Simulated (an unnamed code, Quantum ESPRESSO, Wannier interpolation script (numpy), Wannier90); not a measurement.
# Fe: anisotropy of the anomalous Hall effect, part 2 of 2

Aim: see how the Hall vector of Fe follows the direction of the moments.

unnamed code; PBEsol, plane waves, spinors with spin–orbit coupling; Wannier interpolation.

So far. Step 4 (Interpolation on dense meshes): On the meshes from coarse to fine the spin Hall component z:xy at 300 K reads -234, -289 and -259 (hbar/e) S/cm. The last step changes it by about 12 %, so the sum is not converged. Step 5 (The state with spin–orbit coupling, the unnamed code): The run ends ferromagnetic, in the typed pattern.

## 6. Overlaps and projections

Level of this step: PBEsol plane-wave DFT on spinors with spin-orbit coupling, norm-conserving fully relativistic potentials; Wannier functions (unnamed code).

The Wannier step is made anew for this run.

Trial orbitals: Fe 4s, Fe 4p and Fe 3d (36 spinor functions). The windows are counted from the Fermi energy of the run before: outer to 48.0 eV above it, frozen to 3.0 eV.

File input.yaml:

```yaml
crystal:
  lattice:
    - [1.7000753688, -1.7262356591, 0.0]
    - [1.7000753688, 1.7262356591, 0.0]
    - [0.0, 0.0, 3.7097032485]
  atoms:
    - { symbol: Fe, position: [0.5, 0.5, 0.5], spin: 2.8, spin_axis: [1.0, 0.0, 0.0] }
    - { symbol: Fe, position: [0.0, 0.0, 0.0], spin: 2.8, spin_axis: [1.0, 0.0, 0.0] }
kpoints:
  mp_grid: { grid: [9, 9, 6] }
scf:
  occupations: { method: fermi_dirac, width: 0.05 }
  n_extra_bands: 22
  max_iter: 120
hamiltonian:
  xc: pbesol
  pseudopotentials: { kind: nc_fr }
magnetization:
  noncollinear: true
  spin_orbit: true
basis:
  ecutwfc: 980.0
checkpoint:
  read: ck
  post_process_only: true
output:
  wannier:
    kmesh: [6, 6, 4]
    projections:
      - { species: Fe, l: s, shell: 4 }
      - { species: Fe, l: p, shell: 4 }
      - { species: Fe, l: d, shell: 3 }
    seedname: w
    disentanglement: { window: [10.41, 67.47], frozen_window: [10.41, 22.47] }
```

On the command line:

```sh
> dft run input.yaml --threads 2 --pin off --max-ram 6144MiB --backend cpu --events-out ev --progress --plain --runs-dir out
```

Numbers of over 12 decimals in the logs are rounded to 6 here.

Log:

```text
[...]
Fe: the file doesn't list 4p, so it is added from the neutral free atom
[...]
Crystal: 2 atoms, lattice volume = 21.774 Å³
Basis set: ecut = 980 eV, 1515 PW (Γ)
Bands: 54, of which v1, the nominal top of the filled ones, is band 32 counted from 1 (31 counted from 0)
Symmetry: 8 space group operations + 8 with time reversal
[...]
k-points: 100 of 486 (time reversal used)
[...]
--- Band table (eV; the first three rows and the last of 100) ---
  k-point 0: bands = [... 28 lower, 19.0713, 19.4690, 19.4737, 19.5613, 19.6158, 20.5327, 20.9326, 21.2088, ... 18 higher]
  k-point 1: bands = [... 28 lower, 19.0187, 19.2744, 19.3496, 19.6224, 19.7152, 19.7504, 20.3422, 20.3658, ... 18 higher]
  k-point 2: bands = [... 28 lower, 18.5778, 18.7883, 18.8405, 18.9166, 19.3333, 19.8248, 20.0240, 20.1380, ... 18 higher]
  k-point 99: bands = [... 28 lower, 18.2185, 18.2185, 19.8105, 19.8105, 20.6532, 20.6532, 22.0900, 22.0900, ... 18 higher]
[key lines of the parts left out:]
Magnetization: |M| = 4.6291 μB,  M = (+4.6291, -0.0000, +0.0000) μB
Free energy (F): -6813.183899 eV
Fermi energy:    19.470291 eV
```

It took 8 min on 2 threads of Arm Neoverse V1, shared host; peak memory 1.7 GiB; 16 min of CPU time.

The run warns that some states missed the solver's threshold; the test on the path below shows whether that reached the model.

The run wrote the overlaps, projections and energies for the next step.

## 7. Sums over the zone

The script again builds its own model from the overlaps and sums it.

File berry.in:

```
seed = w
model = projections
fermi_energy = 19.47029
temperature = 300
threads = 2
electrons = 16
moments = 2.299 0.000 0.000  2.299 -0.000 -0.000
meshes = 18 18 12  36 36 24  54 54 36
reduce_mesh = true
outer_window = 10.41 67.07
frozen_window = 10.41 22.47
subspace_iterations = 15
spread_steps = 150
start = atomic
l_leaves_out = 3 4  # p shells of the metals
broadening = 0.1
plane = -0.5 -0.0 -0.5  1 0 0  0 0 1
plane_points = 61
node_window = 0.2
node_mesh = 14
tight_binding_limit = true
bands_file = bands.tsv
path = 0 0 0  -0.5 0.5 0  -0.28246143 0.71753857 0  0.28246143 0.28246143 1  0 0 1  -0.29122119 0.29122119 1
check_window = 1.5
```

On the command line:

```sh
> python berry.py berry.in
```

Log:

```text
Wannier interpolation of Berry-phase quantities

 bands 86, functions 36, k-points 144 (6 6 4), neighbours 8
 states in the outer window: 52 to 69; frozen: 20 to 24
 subspace: Omega_I = 21.4341 A^2 after 15 iterations; least singular value of the projections 6.04e-02; spread descent 19 steps; share on the trial orbitals 0.9907
 total spread 34.9546 A^2
   n      centre (A)                     spread (A^2)
   1    1.7001    0.0000    1.8549     1.4122
   2    1.7001    0.0000    1.8549     1.4122
   3    0.0000    0.0000    0.0000     1.4122
   4    0.0000    0.0000    0.0000     1.4122
   5    1.7001    0.0000    1.8549     1.6439
   6    1.7001    0.0000    1.8549     1.6439
[...]
sums are averaged over 8 operations of the point group (4 with time reversal)
 Fermi level of the model for 16 electrons at 300 K: 19.4648 eV (-6 meV from the typed one)

 bands on the path within 1.5 eV of the Fermi level: miss against the run's own, r.m.s. 14.4 meV, largest 137 meV (1300 levels)
 model ready after 19 s

 anomalous Hall conductivity at the Fermi level (S/cm)
   mesh            T = 0: yz          zx          xy    |  T: yz          zx          xy       seconds   points summed
   18   18   12      -1260.3         0.0         0.0  |     -1145.3         0.0         0.0       5.9      3888
   36   36   24      -1059.9         0.0         0.0  |     -1095.4         0.0         0.0      10.5      7488
   54   54   36      -1590.0         0.0         0.0  |     -1274.4         0.0         0.0      25.1     18000
 mesh 18 18 12: spin Hall z:xy x:yz y:zx    1371.3    -185.4     804.6; orbital    2104.3    1734.5    2574.1; Nernst  -0.748   0.000   0.000
 mesh 36 36 24: spin Hall z:xy x:yz y:zx    1309.6    -184.7     517.7; orbital    2121.4    1697.3    2570.7; Nernst  -1.773   0.000   0.000
 mesh 54 54 36: spin Hall z:xy x:yz y:zx    1402.1    -139.7     649.4; orbital    2206.5    1659.0    2560.9; Nernst  -2.163   0.000   0.000
 without the off-diagonal position elements, mesh 36 36 24, at T:     -1091.3         0.0         0.0
 largest part removed by the averaging on the shifted mesh 18 18 12 (noise of model and mesh): ahc 356, shc 311, ohc 129

 at the Fermi level, T = 300 K: states below 15.996, density of states 2.285 /eV a cell
 anomalous Nernst conductivity yz zx xy (A/(m K)):    -2.163     0.000     0.000
 plasma energies xx yy zz (eV):    6.356    6.458    6.166
 spin moment of the model (muB):    4.622    0.000    0.000
 orbital moment about the atoms (muB):   0.1292   0.0000   0.0000
 spin Hall conductivity ((hbar/e) S/cm); rows current, columns field
   x         0.0        0.0        0.0
             0.0        0.0     -139.7
             0.0      144.2        0.0
   y         0.0        0.0    -1148.4
             0.0        0.0        0.0
           649.4        0.0        0.0
   z         0.0     1402.1        0.0
         -1350.3        0.0        0.0
             0.0        0.0        0.0
 orbital (atom-centred) Hall conductivity ((hbar/e) S/cm); rows current, columns field
   x         0.0        0.0        0.0
             0.0        0.0     1659.0
             0.0    -2522.5        0.0
   y         0.0        0.0    -1687.1
             0.0        0.0        0.0
          2560.9        0.0        0.0
   z         0.0     2206.5        0.0
         -2241.2        0.0        0.0
             0.0        0.0        0.0
[...]
curvature map on 61 x 61 points: largest |Omega| x y z (A^2)       79.0       37.7       31.5

 touching points of neighbouring bands within 0.2 eV: 40 found (6 s; the search isn't exhaustive)
    k (fractional)              lower band  E-EF (eV)  Chern number
  -0.3240   0.4930   0.5000       15      -0.009 line or unresolved
   0.4930  -0.3240   0.5000       15      -0.009 line or unresolved
  -0.4878   0.3185  -0.5000       15      -0.026 line or unresolved
   0.3185  -0.4878  -0.5000       15      -0.026 line or unresolved
   0.0228  -0.4822  -0.4287       15      -0.148 line or unresolved
  -0.4822   0.0228  -0.4287       15      -0.148 line or unresolved
   0.0036  -0.4903   0.4611       15       0.003 line or unresolved
  -0.4903   0.0036   0.4611       15       0.003 line or unresolved
   0.0114   0.0081  -0.0614       15       0.030 line or unresolved
   0.0833   0.0728  -0.0537       15      -0.026 line or unresolved
   0.4592   0.0104   0.5000       15      -0.041 line or unresolved
   0.0104   0.4592   0.5000       15      -0.041 line or unresolved
   0.3705  -0.4928   0.2298       13       0.131 line or unresolved
  -0.4928   0.3706   0.2298       13       0.131 line or unresolved
   0.3684  -0.4922  -0.1920       13       0.108 line or unresolved
  -0.4922   0.3684  -0.1920       13       0.108 line or unresolved
   0.0117  -0.0552   0.0832       15       0.011 line or unresolved
  -0.0552   0.0117   0.0832       15       0.011 line or unresolved
   0.4703  -0.1365  -0.5000       15      -0.086 line or unresolved
  -0.1365   0.4703  -0.5000       15      -0.086 line or unresolved
   0.4517  -0.2152   0.2245       15      -0.157 line or unresolved
  -0.2152   0.4517   0.2245       15      -0.157 line or unresolved
  -0.4249  -0.3488  -0.0557       13      -0.185 line or unresolved
  -0.3488  -0.4249  -0.0557       13      -0.185 line or unresolved
  -0.4263   0.2833  -0.1877       14      -0.149 line or unresolved
   0.2833  -0.4263  -0.1877       14      -0.149 line or unresolved
  -0.4809   0.0019  -0.4809       16       0.022 line or unresolved
   0.0019  -0.4809  -0.4809       16       0.022 line or unresolved
  -0.2020   0.1571   0.0794       16      -0.024 line or unresolved
   0.1571  -0.2020   0.0794       16      -0.024 line or unresolved
  -0.1993  -0.1356   0.0870       16      -0.115 line or unresolved
  -0.1356  -0.1993   0.0870       16      -0.115 line or unresolved
   0.4325   0.4485   0.2987       13      -0.031 line or unresolved
   0.0920  -0.1329   0.1543       16      -0.107 line or unresolved
  -0.1329   0.0920   0.1543       16      -0.107 line or unresolved
   0.4401   0.4331  -0.2811       13       0.087 line or unresolved
  -0.4086   0.3660  -0.0679       13      -0.099 line or unresolved
   0.3660  -0.4086  -0.0679       13      -0.099 line or unresolved
  -0.1350  -0.0571   0.0248       17       0.200 line or unresolved
  -0.0571  -0.1350   0.0248       17       0.200 line or unresolved

 done after 80 s
```

It took 80 s on 2 threads; peak memory 0.69 GiB; 2.2 min of CPU time.

The model follows the run's bands within 1.5 eV of the Fermi energy to 14 meV r.m.s. and 137 meV at worst, inside the 50 and 400 meV that were set as limits.

On the meshes from coarse to fine the Hall conductivity along the spin axis at 300 K reads -1145, -1095 and -1274 S/cm. The last step changes it by about 14 %, so the sum is not converged.

On the meshes from coarse to fine the spin Hall component x:yz at 300 K reads -185, -185 and -140 (hbar/e) S/cm. The last step changes it by about 32 %, so the sum is not converged.

T = 300 K, mesh [54, 54, 36]. Anomalous Hall conductivity, yz against shift of the Fermi energy, zero at the neutral filling:

```
shift of the Fermi energy (eV)  anomalous Hall conductivity, yz (S/cm)
                         -1.50                                    -521
                         -1.40                                    -623
                         -1.35                                    -656
                         -1.25                                    -364
                         -1.20                                    -271
                         -1.10                                    -415
                         -1.00                                    -683
                         -0.95                                    -713
                         -0.85                                    -772
                         -0.75                                    -871
                         -0.70                                   -1134
                         -0.60                                   -1497
                         -0.55                                   -1816
                         -0.45                                   -1893
                         -0.35                                   -1366
                         -0.30                                   -1152
                         -0.20                                   -1262
                         -0.10                                   -1728
                         -0.05                                   -1496
                          0.00                                   -1274
                          0.05                                   -1169
                          0.10                                   -1221
                          0.20                                   -1604
                          0.30                                   -1031
                          0.35                                    -637
                          0.45                                    -444
                          0.55                                    -434
                          0.60                                    -450
                          0.70                                    -451
                          0.75                                    -496
                          0.85                                    -466
                          0.95                                    -393
                          1.00                                    -496
                          1.10                                    -502
                          1.20                                    -313
                          1.25                                    -207
                          1.35                                   -24.8
                          1.40                                    30.7
                          1.50                                   -19.7
```

T = 300 K, mesh [54, 54, 36]. Table of spin Hall conductivity, x:yz by shift of the Fermi energy, zero at the neutral filling:

```
shift of the Fermi energy (eV)  spin Hall conductivity, x:yz ((hbar/e) S/cm)
                         -1.50                                          -168
                         -1.40                                          -222
                         -1.30                                          -172
                         -1.20                                         -61.5
                         -1.10                                          12.7
                         -1.00                                          95.3
                         -0.90                                           211
                         -0.80                                           283
                         -0.65                                           570
                         -0.55                                           579
                         -0.45                                           332
                         -0.35                                           347
                         -0.25                                           192
                         -0.15                                         -32.3
                         -0.05                                          -134
                          0.00                                          -140
                          0.05                                          -191
                          0.15                                          -291
                          0.25                                          -110
                          0.35                                           -29
                          0.45                                          -6.9
                          0.55                                         -46.8
                          0.65                                         -73.2
                          0.80                                          -138
                          0.90                                         -94.1
                          1.00                                          -102
                          1.10                                          -146
                          1.20                                         -73.4
                          1.30                                         -13.9
                          1.40                                         -61.8
                          1.50                                          14.4
```

## 8. Trends

```
                          run  Hall conductivity along the spin axis (S/cm)  miss along the path near the Fermi energy, r.m.s. (eV)  Hall vector (S/cm)
spin along (0.00, 0.00, 1.00)                                         -1469                                                  0.0144       (0, 0, -1469)
spin along (1.00, 0.00, 0.00)                                         -1274                                                  0.0144       (-1274, 0, 0)
```

## 9. What came out

```
Hall conductivity along the spin axis, spin along (0.00, 0.00, 1.00) : -1469 S/cm
Hall conductivity along the spin axis, spin along (1.00, 0.00, 0.00) : -1274 S/cm, in doubt
```

**Reading.** The part along the spin axis is -1469 and -1274 S/cm for the axes in turn, a spread of 13 % of the largest, against a last mesh step of up to 179 S/cm. In doubt for spin along (0.00, 0.00, 1.00): the spin Hall value (not converged in the mesh; on the coarsest mesh the averaging over the point group removed a part that isn't small against it). In doubt for spin along (1.00, 0.00, 0.00): the Hall value (not converged in the mesh) and the spin Hall value (not converged in the mesh; on the coarsest mesh the averaging over the point group removed a part that isn't small against it). Some of the Wannier steps also ran the program's own minimisation, which isn't used in the sums. The free energy is lowest for spin along (1.00, 0.00, 0.00), by 0.22 meV a cell; on these meshes that difference is a rough guide at best. Only the intrinsic part is computed; wherever there are carriers, scattering adds side-jump and skew parts of either sign. The typed magnetic state was kept; it was not shown to be the lowest, and a real sample may order otherwise. This is not the structure that the element takes at ambient conditions.

[Logs and program files are shortened in this print: banners, set-up blocks, solver, clock and traceback lines can be left out without a mark of their own.]

[Logs are printed without paths, hosts, clocks, repeated set-up lines and the standing remarks that a program may print on its own settings, such as how far it seeks lower states.]

[Hosts, paths, dates, database ids (printed as entryN), source tags and the programs' standing remarks are cut or masked in the printed files.]

[Where a cell is said to come from a database of computed structures, the database is the Materials Project.]

[Lattice constants of own cells that a recipe calls measured were typed without a cited source.]

[This study's Quantum ESPRESSO runs used version 7.5.]
